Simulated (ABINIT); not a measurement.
# Beyond one shot: PbSe (Clausthalite), part 3 of 3

Wanted: G0W0 and self-consistent gaps of PbSe (Clausthalite), with the cost of the cycles.

ABINIT 10.8.3; PBE and many-body steps on it, plane waves. Known limits of the many-body steps: not at the basis limit; model gap, bands may invert with spin-orbit coupling; mesh may overstate the screening; screening runs away on this mesh; no spin-orbit coupling; coarse k mesh.

So far. Step 11 (QSGW, cycle 3): Against the cycle before, the gap moves by +0.035 eV.

## (14) QSGW, cycle 4

This step: QSGW on PBE, plane waves, norm-conserving pseudopotentials.

Input file run.abi:

```
acell 3*1.0 Angstrom
rprim 
  -0.000000000000 3.060650000000 3.060650000000
  3.060650000000 0.000000000000 3.060650000000
  3.060650000000 3.060650000000 -0.000000000000
ntypat 2
znucl 82 34
natom 2
typat 1 2
xred 
  0.000000000000 0.000000000000 0.000000000000
  0.500000000000 0.500000000000 0.500000000000
pp_dirpath "pseudos"
pseudos "Pb.upf, Se.upf"
ecut 48
ngkpt 4 4 4
nshiftk 1
shiftk 0 0 0
kptopt 1
chksymbreak 0
istwfk *1
occopt 1
irdwfk 1
optdriver 4
nband 153
gwcalctyp 28
ecutsigx 48
symsigma 0
nkptgw 8
kptgw 
  0.0000000000 0.0000000000 0.0000000000
  0.2500000000 0.0000000000 0.0000000000
  0.5000000000 0.0000000000 0.0000000000
  0.2500000000 0.2500000000 0.0000000000
  0.5000000000 0.2500000000 0.0000000000
  -0.2500000000 0.2500000000 0.0000000000
  0.5000000000 0.5000000000 0.0000000000
  -0.2500000000 0.5000000000 0.2500000000
bdgw 
  20 36
  20 36
  20 36
  20 36
  20 36
  20 36
  20 36
  20 36
ecuteps 6
irdscr 1
ppmodel 1
irdqps 1
rhoqpmix 0.3
indata_prefix "in"
outdata_prefix "out"
tmpdata_prefix "tmp"
```

On the command line:

```console
$ OMP_NUM_THREADS=1 mpirun -n 4 abinit run.abi > log
```

Numbers of over 12 decimals in the logs are rounded to 6 here.

The program printed:

```text
.Version 10.8.3 of ABINIT. v10.8.2 released Aug 2026.

 Symmetries : space group Fm -3 m (#225); Bravais cF (face-center cubic)
[... echo of the input left out ...]
== DATASET  1 ==================================================================
-   mpi_nproc: 4, omp_nthreads: 1 (-1 if OMP is not activated)

--- !DatasetInfo
iteration_state: {dtset: 1, }
dimensions: {natom: 2, nkpt: 8, mband: 153, nsppol: 1, nspinor: 1, nspden: 1, mpw: 6183, }
cutoff_energies: {ecut:  48.0, pawecutdg:  -1.0, }
[...]
.  kptgw no:  3; Maximum DeltaE = (   0.007   0.000) for band index: 14
[...]
.  kptgw no:  7; Maximum DeltaE = (   0.019   0.003) for band index:  1
.  kptgw no:  8; Maximum DeltaE = (   0.013   0.001) for band index: 16

== END DATASET(S) ==============================================================
================================================================================

 -outvars: echo values of variables after computation  --------
           etotal      0.0000000000E+00
            nband         153
             nkpt           8
          spgroup         225
 [... the other variables as echoed above ...]

 Calculation completed.
```

Run time: 8.4 min. Hardware: 4 MPI ranks of Intel Xeon 6975P-C (Granite Rapids), shared host; peak memory 2.9 GiB; 33 min of CPU time.

This step gave:

| Item | Value |
| --- | --- |
| quasiparticle gap on the mesh | 0.4360 eV |
| gap of the density functional on the mesh | 0.2961 eV |
| k of the valence top | 0.5, 0, 0 |
| k of the conduction bottom | 0.5, 0, 0 |
| least direct quasiparticle gap on the computed points | 0.4360 eV |

Against the cycle before, the gap moves by +0.019 eV.

## (15) Screening, 4×4×4 mesh, 153 bands, screening to 163.3 eV

This step: RPA screening on PBE, plane waves, norm-conserving pseudopotentials.

Input file run.abi:

```
acell 3*1.0 Angstrom
rprim 
  -0.000000000000 3.060650000000 3.060650000000
  3.060650000000 0.000000000000 3.060650000000
  3.060650000000 3.060650000000 -0.000000000000
ntypat 2
znucl 82 34
natom 2
typat 1 2
xred 
  0.000000000000 0.000000000000 0.000000000000
  0.500000000000 0.500000000000 0.500000000000
pp_dirpath "pseudos"
pseudos "Pb.upf, Se.upf"
ecut 48
ngkpt 4 4 4
nshiftk 1
shiftk 0 0 0
kptopt 1
chksymbreak 0
istwfk *1
occopt 1
irdwfk 1
optdriver 3
nband 153
ecuteps 6
inclvkb 2
awtr 1
symchi 1
gwcalctyp 28
mbpt_sciss 0.481 eV
nqptdm 1
qptdm 
  0 0 0
indata_prefix "in"
outdata_prefix "out"
tmpdata_prefix "tmp"
```

The program printed:

```text
.Version 10.8.3 of ABINIT. v10.8.2 released Aug 2026.

 Symmetries : space group Fm -3 m (#225); Bravais cF (face-center cubic)
[... echo of the input left out ...]
== DATASET  1 ==================================================================
-   mpi_nproc: 4, omp_nthreads: 1 (-1 if OMP is not activated)

--- !DatasetInfo
iteration_state: {dtset: 1, }
dimensions: {natom: 2, nkpt: 8, mband: 153, nsppol: 1, nspinor: 1, nspden: 1, mpw: 6183, }
cutoff_energies: {ecut:  48.0, pawecutdg:  -1.0, }
[...]
[... chi0 elements left out ...]
 For q-point:  0.000010 0.000020 0.000030
  dielectric constant =  53.0141
  dielectric constant without local fields =  55.9259

  Average fulfillment of the sum rule on Im[epsilon] for q-point    1 :     57.50  [%]
[... wings left out ...]
== END DATASET(S) ==============================================================
================================================================================

 -outvars: echo values of variables after computation  --------
           etotal      0.0000000000E+00
            nband         153
             nkpt           8
          spgroup         225
 [... the other variables as echoed above ...]

 Calculation completed.
```

It took 15 s on 4 MPI ranks; peak memory 1.8 GiB.

Numbers from this step:

```
ε∞ with local fields, on this mesh, along the program's q direction : 53.01
the same without local fields                                       : 55.93
plasma frequency                                                    : 33.26 eV
plane waves in the screening matrix                                 : 283
```

This screening uses the functional's bands under a rigid shift, the mean opening of the cycle before.

## (16) Screening, 4×4×4 mesh, 153 bands, screening to 163.3 eV

This step: RPA screening on PBE from quasiparticle energies and orbitals, plane waves, norm-conserving pseudopotentials.

run.abi: that of step 15 with these lines changed.

```diff
@@ -29,7 +29,13 @@
 symchi 1
+irdqps 1
 gwcalctyp 28
-mbpt_sciss 0.481 eV
-nqptdm 1
+nqptdm 7
 qptdm 
-  0 0 0
+  0.2500000000 0.0000000000 0.0000000000
+  0.5000000000 0.0000000000 0.0000000000
+  0.2500000000 0.2500000000 0.0000000000
+  0.5000000000 0.2500000000 0.0000000000
+  -0.2500000000 0.2500000000 0.0000000000
+  0.5000000000 0.5000000000 0.0000000000
+  -0.2500000000 0.5000000000 0.2500000000
 indata_prefix "in"
```

Input file mrgscr.stdin:

```
2
merged
q0_SCR
out_SCR
1
```

On the command line:

```console
$ OMP_NUM_THREADS=1 mpirun -n 4 abinit run.abi > log; mrgscr < mrgscr.stdin
```

The program printed:

```text
.Version 10.8.3 of ABINIT. v10.8.2 released Aug 2026.

 Symmetries : space group Fm -3 m (#225); Bravais cF (face-center cubic)
[... echo of the input left out ...]
== DATASET  1 ==================================================================
-   mpi_nproc: 4, omp_nthreads: 1 (-1 if OMP is not activated)

--- !DatasetInfo
iteration_state: {dtset: 1, }
dimensions: {natom: 2, nkpt: 8, mband: 153, nsppol: 1, nspinor: 1, nspden: 1, mpw: 6183, }
cutoff_energies: {ecut:  48.0, pawecutdg:  -1.0, }
[...]
q-point number  1        q = ( 0.250000, 0.000000, 0.000000) [r.l.u.]
--------------------------------------------------------------------------------
[... chi0 elements left out ...]
  Average fulfillment of the sum rule on Im[epsilon] for q-point    2 :     67.05  [%]

--------------------------------------------------------------------------------
  q-point number  2        q = ( 0.500000, 0.000000, 0.000000) [r.l.u.]
--------------------------------------------------------------------------------
[... chi0 elements left out ...]
  Average fulfillment of the sum rule on Im[epsilon] for q-point    3 :     62.99  [%]

 [... 5 further q-points ...]
```

Elapsed: 76 s, on 4 MPI ranks; peak memory 1.9 GiB.

Numbers from this step:

| Property | Result |
| --- | --- |
| plasma frequency | 33.26 eV |
| plane waves in the screening matrix | 283 |

This screening reads the quasiparticle levels of the cycle before.

## (17) QSGW, cycle 5

This step: QSGW on PBE, plane waves, norm-conserving pseudopotentials.

run.abi: that of step 16 with these lines changed.

```diff
@@ -23,12 +23,10 @@
 irdwfk 1
-optdriver 3
+optdriver 4
 nband 153
-ecuteps 6
-inclvkb 2
-awtr 1
-symchi 1
-irdqps 1
 gwcalctyp 28
-nqptdm 7
-qptdm 
+ecutsigx 48
+symsigma 0
+nkptgw 8
+kptgw 
+  0.0000000000 0.0000000000 0.0000000000
   0.2500000000 0.0000000000 0.0000000000
@@ -40,2 +38,16 @@
   -0.2500000000 0.5000000000 0.2500000000
+bdgw 
+  20 36
+  20 36
+  20 36
+  20 36
+  20 36
+  20 36
+  20 36
+  20 36
+ecuteps 6
+irdscr 1
+ppmodel 1
+irdqps 1
+rhoqpmix 0.3
 indata_prefix "in"
```

On the command line:

```console
$ OMP_NUM_THREADS=1 mpirun -n 4 abinit run.abi > log
```

The program printed:

```text
.Version 10.8.3 of ABINIT. v10.8.2 released Aug 2026.

 Symmetries : space group Fm -3 m (#225); Bravais cF (face-center cubic)
[... echo of the input left out ...]
== DATASET  1 ==================================================================
-   mpi_nproc: 4, omp_nthreads: 1 (-1 if OMP is not activated)

--- !DatasetInfo
iteration_state: {dtset: 1, }
dimensions: {natom: 2, nkpt: 8, mband: 153, nsppol: 1, nspinor: 1, nspden: 1, mpw: 6183, }
cutoff_energies: {ecut:  48.0, pawecutdg:  -1.0, }
[...]
.  kptgw no:  3; Maximum DeltaE = (   0.003   0.000) for band index: 15
[...]
.  kptgw no:  7; Maximum DeltaE = (   0.005   0.003) for band index:  1
.  kptgw no:  8; Maximum DeltaE = (   0.006   0.001) for band index: 16

== END DATASET(S) ==============================================================
================================================================================

 -outvars: echo values of variables after computation  --------
           etotal      0.0000000000E+00
            nband         153
             nkpt           8
          spgroup         225
 [... the other variables as echoed above ...]

 Calculation completed.
```

It took 8.4 min on 4 MPI ranks; peak memory 2.9 GiB; 33 min of CPU time.

Numbers from this step:

```
quasiparticle gap on the mesh                         : 0.4420 eV
gap of the density functional on the mesh             : 0.2961 eV
k of the valence top                                  : 0.5, 0, 0
k of the conduction bottom                            : 0.5, 0, 0
least direct quasiparticle gap on the computed points : 0.4420 eV
```

Against the cycle before, the gap moves by +0.006 eV.

## (18) The runs together

Times are wall times on 4 MPI ranks of Intel Xeon 6975P-C (Granite Rapids), shared host, good to a factor of about two. A run's time includes the screening step that it read.

```
          run   mesh  bands  screening cutoff (eV)  DFT gap (eV)  gap on the mesh (eV)  direct (eV)  ε∞ used     time
         G0W0  4×4×4    153                  163.3         0.296                 0.345        0.345   107.14  1.8 min
QSGW, cycle 1  4×4×4    153                  163.3         0.296                 0.358        0.358   107.14  9.8 min
QSGW, cycle 2  4×4×4    153                  163.3         0.296                 0.382        0.382    56.29  9.8 min
QSGW, cycle 3  4×4×4    153                  163.3         0.296                 0.417        0.417    54.98  9.8 min
QSGW, cycle 4  4×4×4    153                  163.3         0.296                 0.436        0.436    53.65  9.9 min
QSGW, cycle 5  4×4×4    153                  163.3         0.296                 0.442        0.442    53.01  9.9 min
```

## (19) What came out

| Quantity | Value |
| --- | --- |
| G0W0 | 0.345 eV |
| QSGW, cycle 1 | 0.358 eV |
| QSGW, cycle 2 | 0.382 eV |
| QSGW, cycle 3 | 0.417 eV |
| QSGW, cycle 4 | 0.436 eV |
| QSGW, cycle 5 | 0.442 eV |
| known limits | not at the basis limit; model gap, bands may invert with spin-orbit coupling; mesh may overstate the screening; screening runs away on this mesh; no spin-orbit coupling; coarse k mesh |

**Reading.** Only the bands that the input lists are updated; the others, empty or deep, keep the functional's energies or take a rigid shift. QSGW ends at 0.44 eV, +0.10 eV from G0W0, after 5 cycles that took 48 min beside the first screening; the last moved the gap by 0.006 eV. Bands and cutoff are finite, so the gap is not at the basis limit. The miss can reach some tenths of an eV and take either sign; the mesh is an error of its own. The 4×4×4 mesh is coarse for this cell, which bears on the long-range parts of exchange and screening. Where an edge is built on 6p states of lead, bismuth or thallium, scalar-relativistic gaps usually stand too wide, by a few tenths to over one eV. With atoms this heavy and so narrow a gap, spin-orbit coupling can invert the bands. These scalar-relativistic gaps are then model values, not to be set against experiment, and a spin-orbit change taken from DFT can't simply be added. For the PBE start: The RPA ε∞ on this mesh reaches over 25; with a narrow direct gap a coarse mesh can overstate it, and the correction is then too small. For the PBE start: On this mesh the RPA ε∞ passes 90, more than nearly any semiconductor shows; a coarse mesh does this where one point with a narrow direct gap carries much weight. The screening is then too strong, and the G0W0 gap should not be taken as the material's. In the updated screening the q = 0 part is built from Kohn-Sham bands under a rigid shift, the other q from the quasiparticle levels.

[Paths, hosts, dates, memory and timing lines, banners, echoed tables and standing remarks are left out of the program output.]

[Logs are printed without paths, hosts, clocks, repeated set-up lines and the standing remarks that a program may print on its own settings, such as how far it seeks lower states.]

[Runs of the session that timed out or met a known fault of the program may be left out.]

[Hosts, paths, dates, database ids (printed as entryN), source tags and the programs' standing remarks are cut or masked in the printed files.]

[G0W0 gaps are taken among the corrected bands and points alone; a level outside them can change the order at an edge.]

[Where the unnamed code stands beside ABINIT at settings called matched, ABINIT's density can come from a denser mesh and the files from another edition; pairs whose starting gaps differed by over 0.03 eV were left out, so agreement reads better than it is.]
